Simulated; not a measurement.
# Polarisability and absorbance of two-dimensional SbAsP2 (model structure)

Wanted: the polarisability per area and the absorbance of a SbAsP2 (model structure) sheet. The structure is a model built here, which may or may not match a known phase.

Program: an electronic-structure code. Level of theory: DFT, PBE, plane-wave PAW, default files, scalar-relativistic, independent-particle optical response without local fields. Results are calculated unless marked as measured.

### Step 1. Starting point

The cell holds 4 atoms: 1 Sb, 1 As and 2 P. Cell: a = 4.837 Å, b = 3.653 Å, c = 28.762 Å, α = 90.0°, β = 90.0°, γ = 90.0°. The As of the upper face replaced by Sb in a single layer of AsP. Vacuum lies along c. The height across the vacuum is the one that the program set for its solve, not the one typed.

### Step 2. Relaxation

Spectra hang on bond lengths, so the cell is first brought to its minimum.

This step: DFT, PBE, plane-wave PAW, default files, scalar-relativistic, relaxation.

Contents of input.yaml:

```yaml
crystal:
  lattice:
    - [4.8365985, 0.0, 0.0]
    - [0.0, 3.65323513, 0.0]
    - [0.0, 0.0, 18.38614449]
  atoms:
    - { symbol: Sb, position: [0.65624906, 0.5, 0.56747386] }
    - { symbol: As, position: [0.47109354, 0.5, 0.43252614] }
    - { symbol: P, position: [0.0, 0.0, 0.5604753] }
    - { symbol: P, position: [0.12734261, 0.0, 0.4395247] }
  periodic: [true, true, false]
kpoints:
  mp_grid: { grid: [6, 7, 1] }
scf:
  occupations: { method: fermi_dirac, width: 0.05 }
hamiltonian:
  xc: pbe
  pseudopotentials: { kind: paw }
output:
  forces: true
  stress: true
relax:
  f_tol: 0.02
  max_steps: 50
  cell: {}
```

Started as:

```console
dft run input.yaml --threads 4 --pin off --max-ram 8192MiB --backend cpu --events-out ev --progress --plain --runs-dir out
```

Numbers of over 12 decimals in the logs are rounded to 6 here.

Log:

```text
Warning: crystal.periodic: the lattice vector that does not repeat stood 0.000° off the slab's normal, 18.386 Å along it as the deck builds it. The run solves the slab on a vector along the normal, 28.762 Å long, with every atom where it was (on the deck's vector they left 15.90 Å outside them, and the widest stretch free of ions among them is 2.22 Å). A fractional position that the run reports is one of the run's ce [...]
crystal.periodic: the lattice vector that does not repeat stood 0.000° off the slab's normal, 18.386 Å along it as the deck builds it. The run solves the slab on a vector along the normal, 28.762 Å long, with every atom where it was (on the deck's vector they left 15.90 Å outside them, and the widest stretch free of ions among them is 2.22 Å). A fractional position that the run reports is one of the run's cell, which [...]
Engine: dft, x86_64-unknown-linux-gnu
Pseudopotentials: kind: paw
Pseudopotential: Sb, paw, valence charge 15, recommended cutoff 420 eV (normal), Sb.paw
Pseudopotential: As, paw, valence charge 15, recommended cutoff 420 eV (normal), As.paw
Pseudopotential: P, paw, valence charge 5, recommended cutoff 420 eV (normal), P.paw
Functional definition: PBE
  parameter kappa = 0.804
  parameter beta = 0.066725
  exchange = pbe_x(kappa = kappa, mu = beta*pi^2/3)
  correlation = pbe_c(beta = beta)
Crystal: 4 atoms, lattice volume = 508.208 Å³
Basis set: ecut = 420 eV, 9865 PW (Γ), exchange–correlation on 72×50×400 points (8 copies of the dense FFT grid, shifted against one another)
Bands: 24, of which v1, the nominal top of the filled ones, is band 20 counted from 1 (19 counted from 0)
Symmetry: 2 space group operations
Space group: Pm (ITA 6), of the structure as read, at distance tolerance 8.0e-5 Å
k-points: 16 of 42 (time reversal used)
Non-local potential: Sb, projectors of the file, l = 0: 2, l = 1: 2, l = 2: 2, l = 3: 2
Non-local potential: As, projectors of the file, l = 0: 2, l = 1: 2, l = 2: 3, l = 3: 1
Non-local potential: P, projectors of the file, l = 0: 2, l = 1: 2, l = 2: 2
PAW form: soft (Blöchl's): semilocal exchange-correlation on the pseudo side does not see the compensation charge
PAW one-centre angular grid: Sb, 590 points (default); XC on 64 Gauss nodes
PAW one-centre angular grid: As, 590 points (default); XC on 64 Gauss nodes
PAW one-centre angular grid: P, 110 points (default); XC on 64 Gauss nodes
Initial density: superposition of atomic densities (neutral atoms: chi_scale 0, normalization atom), corrected by the library's trained network
Initial wavefunctions: pseudopotential atomic-orbital guess
Functional: x = pbe(κ = 0.804, μ = 0.219515), c = pbe(β = 0.066725)
SCF iter   1: F=—  HF=-12851.434299 eV  |F-HF|=—  |Δ(HF+E_count)|=         —  Δρ=1.11e-3  dr2=3.07e-2  ethr=1.77e-3  ⟨swp⟩=11.9  Hψ=2618  notcnv=0
preconditioner: auto → Resta (q_TF=auto, 1.786 Å⁻¹)  ε∞=1.9  [insulator: Δε(μ)=0.992 eV  Ē_g=7.965 eV  σ=0.050 eV  W_gap=1.00  n_scr=48 (ndim 8)  ℏωp=7.4 eV  f_vac=0.766  D(μ)=0.00/eV (n_scr^D=0)  ε∞_Penn≈1.9  vacuum switching on, ρ_ref=4.6e-3 e/Å³]
SCF iter   2: F=—  HF=-12851.438185 eV  |F-HF|=—  |Δ(HF+E_count)|=   3.89e-3  Δρ=9.84e-4  dr2=6.05e-2  ethr=7.67e-5  ⟨swp⟩=4.4  Hψ=975  notcnv=0
SCF iter   3: F=—  HF=-12851.432144 eV  |F-HF|=—  |Δ(HF+E_count)|=   6.04e-3  Δρ=3.26e-4  dr2=2.21e-3  ethr=7.67e-5  ⟨swp⟩=2.6  Hψ=517  notcnv=0
SCF iter   4: F=—  HF=-12851.432312 eV  |F-HF|=—  |Δ(HF+E_count)|=   1.69e-4  Δρ=1.59e-4  dr2=1.12e-4  ethr=5.51e-6  ⟨swp⟩=3.4  Hψ=652  notcnv=0
SCF iter   5: F=—  HF=-12851.432450 eV  |F-HF|=—  |Δ(HF+E_count)|=   1.38e-4  Δρ=5.05e-5  dr2=8.85e-6  ethr=2.80e-7  ⟨swp⟩=3.4  Hψ=784  notcnv=0
SCF iter   6: F=—  HF=-12851.432379 eV  |F-HF|=—  |Δ(HF+E_count)|=   7.11e-5  Δρ=1.32e-5  dr2=1.44e-6  ethr=2.21e-8  ⟨swp⟩=2.6  Hψ=679  notcnv=0
SCF iter   7: F=—  HF=-12851.432379 eV  |F-HF|=—  |Δ(HF+E_count)|=   2.57e-7  Δρ=4.85e-6  dr2=1.61e-7  ethr=3.61e-9  ⟨swp⟩=3.4  Hψ=714  notcnv=0
SCF iter   8: F=-12851.432380 eV  HF=-12851.432380 eV  |F-HF|=7.93e-8  |Δ(HF+E_count)|=   1.90e-7  Δρ=1.72e-6  dr2=1.80e-8  ethr=2.50e-10  ⟨swp⟩=6.6  Hψ=1685  notcnv=0
SCF 1 converged in 8 iterations: F = -12851.432380 eV  dr2 = 1.80e-8
  greatest PAW one-centre occupation: 0.999 electrons in one spin orbital (limit 2), on the As atom at site 1 (counted from 0), in its partial waves of l = 2
relax step   1: F+E_penalty+E_count = -12851.43237976 eV  Δ(F+E_penalty+E_count) = +0.000e0 eV  max|allowed force component| = 1.306e0 eV/Å  Δτ_max = 0.0000 Å  P = +0.535 N/m  Ω = 508.208 Å³  fix = [c, alpha, beta]  reactions: c +0.000 N/m; beta +0.000 N/m/rad  (8 SCF iters, dr2 threshold 1.00e-7 eV, accepted)
Crystal: 4 atoms, lattice volume = 505.804 Å³
Basis set: ecut = 420 eV, 9801 PW (Γ), exchange–correlation on 72×50×400 points (8 copies of the dense FFT grid, shifted against one another)
Initial density: handed on by an earlier stage of this run
Initial wavefunctions: those handed on with the density
iter 1 solved again at ethr=2.00e-4 eV; its pass at ethr=3.10e-3 eV (dr2=8.00e-2 eV) is discarded
SCF iter   1: F=—  HF=-12851.545927 eV  |F-HF|=—  |Δ(HF+E_count)|=         —  Δρ=3.13e-3  dr2=8.37e-2  ethr=2.00e-4  ⟨swp⟩=2.2  Hψ=2934  notcnv=0
preconditioner: auto → Resta (q_TF=auto, 1.787 Å⁻¹)  ε∞=1.9  [insulator: Δε(μ)=0.787 eV  Ē_g=7.844 eV  σ=0.050 eV  W_gap=1.00  n_scr=48 (ndim 8)  ℏωp=7.4 eV  f_vac=0.760  D(μ)=0.00/eV (n_scr^D=0)  ε∞_Penn≈1.9  vacuum switching on, ρ_ref=4.5e-3 e/Å³]
SCF iter   2: F=—  HF=-12851.538798 eV  |F-HF|=—  |Δ(HF+E_count)|=   7.13e-3  Δρ=1.69e-3  dr2=8.27e-2  ethr=2.00e-4  ⟨swp⟩=4.8  Hψ=716  notcnv=0  defer=1
SCF iter   3: F=—  HF=-12851.534425 eV  |F-HF|=—  |Δ(HF+E_count)|=   4.37e-3  Δρ=1.29e-3  dr2=3.68e-2  ethr=2.00e-4  ⟨swp⟩=3.9  Hψ=624  notcnv=0
SCF iter   4: F=—  HF=-12851.531456 eV  |F-HF|=—  |Δ(HF+E_count)|=   2.97e-3  Δρ=6.80e-4  dr2=4.21e-3  ethr=9.21e-5  ⟨swp⟩=2.3  Hψ=570  notcnv=0  defer=1
SCF iter   5: F=—  HF=-12851.531331 eV  |F-HF|=—  |Δ(HF+E_count)|=   1.26e-4  Δρ=2.14e-4  dr2=3.50e-4  ethr=1.05e-5  ⟨swp⟩=2.2  Hψ=509  notcnv=0
SCF iter   6: F=—  HF=-12851.531296 eV  |F-HF|=—  |Δ(HF+E_count)|=   3.45e-5  Δρ=3.83e-5  dr2=9.66e-6  ethr=8.74e-7  ⟨swp⟩=2.3  Hψ=582  notcnv=0
SCF iter   7: F=—  HF=-12851.531298 eV  |F-HF|=—  |Δ(HF+E_count)|=   2.05e-6  Δρ=9.20e-6  dr2=9.45e-7  ethr=2.41e-8  ⟨swp⟩=3.4  Hψ=774  notcnv=0
SCF iter   8: F=-12851.531298 eV  HF=-12851.531298 eV  |F-HF|=5.14e-8  |Δ(HF+E_count)|=   8.67e-8  Δρ=2.93e-6  dr2=8.63e-8  ethr=1.00e-9  ⟨swp⟩=7.0  Hψ=1709  notcnv=0
SCF 2 converged in 8 iterations: F = -12851.531298 eV  dr2 = 8.63e-8
[...]
[... from here on, the SCF cycles and remarks between the steps are left out ...]
relax step   4: F+E_penalty+E_count = -12851.59605146 eV  Δ(F+E_penalty+E_count) = -1.095e-2 eV  max|allowed force component| = 5.776e-2 eV/Å  Δτ_max = 0.0416 Å  P = -0.153 N/m  Ω = 502.941 Å³  energy of the carried Pulay correction = +1.626e-4 eV  fix = [c, alpha, beta]  reactions: c +0.000 N/m; beta -0.000 N/m/rad  (6 SCF iters, dr2 threshold 4.00e-7 eV, accepted)
relax step   5: F+E_penalty+E_count = -12851.59829678 eV  Δ(F+E_penalty+E_count) = -2.245e-3 eV  max|allowed force component| = 4.816e-2 eV/Å  Δτ_max = 0.0114 Å  P = -0.090 N/m  Ω = 500.835 Å³  energy of the carried Pulay correction = +2.281e-4 eV  fix = [c, alpha, beta]  reactions: c +0.000 N/m; beta -0.000 N/m/rad  (6 SCF iters, dr2 threshold 2.09e-7 eV, accepted)
relax step   6: F+E_penalty+E_count = -12851.60229084 eV  Δ(F+E_penalty+E_count) = -3.994e-3 eV  max|allowed force component| = 5.566e-2 eV/Å  Δτ_max = 0.0325 Å  P = +0.048 N/m  Ω = 494.854 Å³  energy of the carried Pulay correction = +4.156e-4 eV  fix = [c, alpha, beta]  reactions: c +0.000 N/m; beta -0.000 N/m/rad  (7 SCF iters, dr2 threshold 1.45e-7 eV, accepted)
relax step   7: F+E_penalty+E_count = -12851.60313152 eV  Δ(F+E_penalty+E_count) = -8.407e-4 eV  max|allowed force component| = 4.519e-2 eV/Å  Δτ_max = 0.0103 Å  P = +0.071 N/m  Ω = 492.516 Å³  energy of the carried Pulay correction = +4.895e-4 eV  fix = [c, alpha, beta]  reactions: c -0.000 N/m; beta +0.000 N/m/rad  (6 SCF iters, dr2 threshold 1.94e-7 eV, accepted)
relax step   8: F+E_penalty+E_count = -12851.60385805 eV  Δ(F+E_penalty+E_count) = -7.265e-4 eV  max|allowed force component| = 3.569e-2 eV/Å  Δτ_max = 0.0084 Å  P = +0.074 N/m  Ω = 489.961 Å³  energy of the carried Pulay correction = +5.706e-4 eV  fix = [c, alpha, beta]  reactions: c +0.000 N/m; beta +0.000 N/m/rad  (7 SCF iters, dr2 threshold 1.28e-7 eV, accepted)
relax step   9: F+E_penalty+E_count = -12851.60419111 eV  Δ(F+E_penalty+E_count) = -3.331e-4 eV  max|allowed force component| = 2.449e-2 eV/Å  Δτ_max = 0.0056 Å  P = +0.045 N/m  Ω = 488.733 Å³  energy of the carried Pulay correction = +6.098e-4 eV  fix = [c, alpha, beta]  reactions: c -0.000 N/m; beta +0.000 N/m/rad  (7 SCF iters, dr2 threshold 7.96e-8 eV, accepted)
relax step  10: F+E_penalty+E_count = -12851.60423998 eV  Δ(F+E_penalty+E_count) = -4.887e-5 eV  max|allowed force component| = 1.562e-2 eV/Å  Δτ_max = 0.0050 Å  P = +0.016 N/m  Ω = 488.869 Å³  energy of the carried Pulay correction = +6.055e-4 eV  fix = [c, alpha, beta]  reactions: c +0.000 N/m; beta +0.000 N/m/rad  (6 SCF iters, dr2 threshold 3.75e-8 eV, accepted)
Basis set: ecut = 420 eV, 9555 PW (Γ), exchange–correlation on 64×50×400 points (8 copies of the dense FFT grid, shifted against one another)
Initial wavefunctions: pseudopotential atomic-orbital guess (no wavefunctions were taken with the density)
iter 1 solved again at ethr=1.10e-6 eV; its pass at ethr=3.10e-3 eV (dr2=4.42e-4 eV) is discarded
SCF iter   1: F=—  HF=-12851.603834 eV  |F-HF|=—  |Δ(HF+E_count)|=         —  Δρ=1.56e-5  dr2=1.91e-7  ethr=1.10e-6  ⟨swp⟩=5.2  Hψ=4041  notcnv=0
eigensolver tolerance schedule: the retry pair's looser diagonalisation over-reported the residual by 2307.85 of it (diagonalisation noise at 4.64 of the residual, at the tolerance the schedule requests for it); recorded, not acted on — ethr = c·dr2/N_el stays at c = 1.0e-1
preconditioner: auto → Resta (q_TF=auto, 1.798 Å⁻¹)  ε∞=1.9  [insulator: Δε(μ)=0.702 eV  Ē_g=7.984 eV  σ=0.050 eV  W_gap=1.00  n_scr=48 (ndim 8)  ℏωp=7.5 eV  f_vac=0.762  D(μ)=0.00/eV (n_scr^D=0)  ε∞_Penn≈1.9  vacuum switching on, ρ_ref=4.6e-3 e/Å³]
SCF iter   2: F=—  HF=-12851.603762 eV  |F-HF|=—  |Δ(HF+E_count)|=   7.21e-5  Δρ=8.05e-6  dr2=5.95e-8  ethr=4.79e-10  ⟨swp⟩=4.6  Hψ=1211  notcnv=0
SCF iter   3: F=—  HF=-12851.603765 eV  |F-HF|=—  |Δ(HF+E_count)|=   3.20e-6  Δρ=2.23e-6  dr2=5.41e-8  ethr=1.49e-10  ⟨swp⟩=2.9  Hψ=768  notcnv=0
SCF iter   4: F=—  HF=-12851.603765 eV  |F-HF|=—  |Δ(HF+E_count)|=   1.81e-7  Δρ=1.14e-6  dr2=3.26e-8  ethr=1.35e-10  ⟨swp⟩=2.7  Hψ=534  notcnv=0
SCF iter   5: F=—  HF=-12851.603765 eV  |F-HF|=—  |Δ(HF+E_count)|=   3.69e-8  Δρ=7.52e-7  dr2=1.14e-9  ethr=8.16e-11  ⟨swp⟩=2.8  Hψ=560  notcnv=0
SCF iter   6: F=—  HF=-12851.603765 eV  |F-HF|=—  |Δ(HF+E_count)|=   7.41e-8  Δρ=1.80e-7  dr2=1.19e-10  ethr=2.85e-12  ⟨swp⟩=3.1  Hψ=825  notcnv=0
SCF iter   7: F=-12851.603765 eV  HF=-12851.603765 eV  |F-HF|=2.84e-10  |Δ(HF+E_count)|=   8.61e-9  Δρ=4.80e-8  dr2=1.11e-11  ethr=1.00e-12  ⟨swp⟩=8.1  Hψ=2648  notcnv=0
SCF 11 converged in 7 iterations: F = -12851.603765 eV  dr2 = 1.11e-11
relax step  11: F+E_penalty+E_count = -12851.60376512 eV  Δ(F+E_penalty+E_count) = +4.749e-4 eV  max|allowed force component| = 1.567e-2 eV/Å  Δτ_max = 0.0000 Å  P = +0.014 N/m  Ω = 488.869 Å³  fix = [c, alpha, beta]  reactions: c +0.000 N/m; beta +0.000 N/m/rad  stress off target by 1.84e-2 N/m on what of the cell is left free  SCF on the basis re-selected at this cell (its energy is not comparable with the rows above)  (7 SCF iters)
basis re-selected at this cell: Δ(F+E_penalty+E_count) = +4.749e-4 eV, ΔP = -0.002 N/m vs the last step (what re-selecting the basis moved, of the pressure what is left beyond the Pulay correction that the steps carried, after the strain that the cell walked since its last selection, with what the two solves' SCF thresholds leave and, on support functions, any second-order correction that the steps lacked; it is no measure of the basis error at this ecutwfc). The dense FFT grid was sized anew with the basis: this SCF ran on 32×25×200 points, the steps before it on 36×25×200, so part of this shift can come from that change (see relax.cell in the input reference). [rest of the remark cut]
SCF converged after 7 iterations
Free energy (F): -12851.603765 eV
Harris-Foulkes:  -12851.603765 eV  (|F-HF|=2.84e-10)
Internal energy: -12851.603711 eV  (E = F + TS)
E sigma→0 (E₀):  -12851.603738 eV
Entropy (-TS):   -0.000054 eV (-0.013 meV/atom)
Fermi energy:    -4.188144 eV
--- Per-component energies (eV) ---
  E_band       = -941.699288
  E_kinetic    = 446.571708
  E_local      = -52035.410977  (includes V_loc(G=0)·N_el)
  E_nonlocal   = -240.404689
  E_hartree    = 25729.157806
  E_xc         = -338.508086
  E_vxc        = -293.987355  (∫ρ·V_xc dr)
  E_paw        = -7548.762478  (= ΣΔE_a)
  E_vpaw       = -276.783389  (= ΣTr[D̂ρ^β])
  E_aug_tail   = 0.000013  (compensation charges beyond the density's cutoff)
  E_ewald      = 21135.752991
  E_smearing   = -0.000054  (= −TS)
  E_closure    = 0.000000  (closes the sum)
  Σ components = -12851.603765   (vs F -12851.603765, Δ=0.00e0)
--- Forces (eV/Å), atoms counted from 1 ---
  atom   1  Sb    -0.00980705     0.00000000     0.01452592
  atom   2  As    -0.00452343     0.00000000    -0.01566963
  atom   3  P     -0.00003885     0.00000000    -0.00981993
  atom   4  P      0.01436930     0.00000000     0.01096364
  max |Σ_I F_I| component: 2.17e-8 eV/Å
--- 2D stress c σ (N/m, compression-positive) ---
        0.008858       0.000000      -0.000000
        0.000000       0.018435       0.000000
       -0.000000       0.000000       0.000000
  P = ½ c Tr σ = 0.0136 N/m
--- Relaxed structure (10 steps of the walk, 10 accepted, 1 SCFs on fresh bases) ---
  F+E_penalty+E_count = -12851.60376512 eV   max|allowed force component| = 1.567e-2 eV/Å   (the final SCF, on the basis selected at the relaxed cell)
  cell:  # Å, volume = 488.8690 Å³
    - [4.623088, 0.0, 0]
    - [0.0, 3.676514, 0.0]
    - [0, 0.0, 28.762337]
  atoms:
    - { symbol: Sb, position: [0.643714, 0.5, 0.366978] }
    - { symbol: As, position: [0.463727, 0.5, 0.276717] }
    - { symbol: P, position: [0.024516, 0.0, 0.354955] }
    - { symbol: P, position: [0.122728, 0.0, 0.279838] }
```

It took 50 s on 4 threads of Intel Xeon Platinum 8488C (Sapphire Rapids), shared host; peak memory 0.87 GiB.

With the open boundary the program solves in a cell lengthened to 28.8 Å along the normal; volumes below are of that cell.

The steps of the relaxation:

```csv
step,energy less that of the first step (eV),largest force component (eV/Å),volume (Å³)
1,0.0000,1.3062,508.21
2,-0.0989,0.6105,505.80
3,-0.1527,0.2802,506.38
4,-0.1637,0.0578,502.94
5,-0.1659,0.0482,500.83
6,-0.1699,0.0557,494.85
7,-0.1708,0.0452,492.52
8,-0.1715,0.0357,489.96
9,-0.1718,0.0245,488.73
10,-0.1719,0.0156,488.87
11*,-0.1714,0.0157,488.87
```

Relaxation steps marked * repeat the geometry before them on a plane-wave basis chosen anew for their cell, so energy and pressure can jump there.

Forces are held to the 2 operations that the run works with; a distortion that breaks them can't arise in this run.

```csv
cell as run,before,after,change
a (Å),4.837,4.623,-4.4 %
b (Å),3.653,3.677,+0.6 %
```

The atoms that moved most (Å, along periodic axes as changes of fractional coordinates times the final cell, across vacuum about the mean position):

```csv
atom,dx,dy,dz,length
P3,0.113,0.000,-0.096,0.148
Sb1,-0.058,0.000,0.121,0.135
P4,-0.021,0.000,-0.032,0.039
As2,-0.034,0.000,0.007,0.035
```

The relaxation ends with a largest force component of 0.016 eV/Å.

(Continued in part 2 of 2.)

[Logs are printed without paths, hosts, clocks, repeated set-up lines and the standing remarks that a program may print on its own settings, such as how far it seeks lower states.]

[Hosts, paths, dates, database ids (printed as entryN), source tags and the programs' standing remarks are cut or masked in the printed files.]
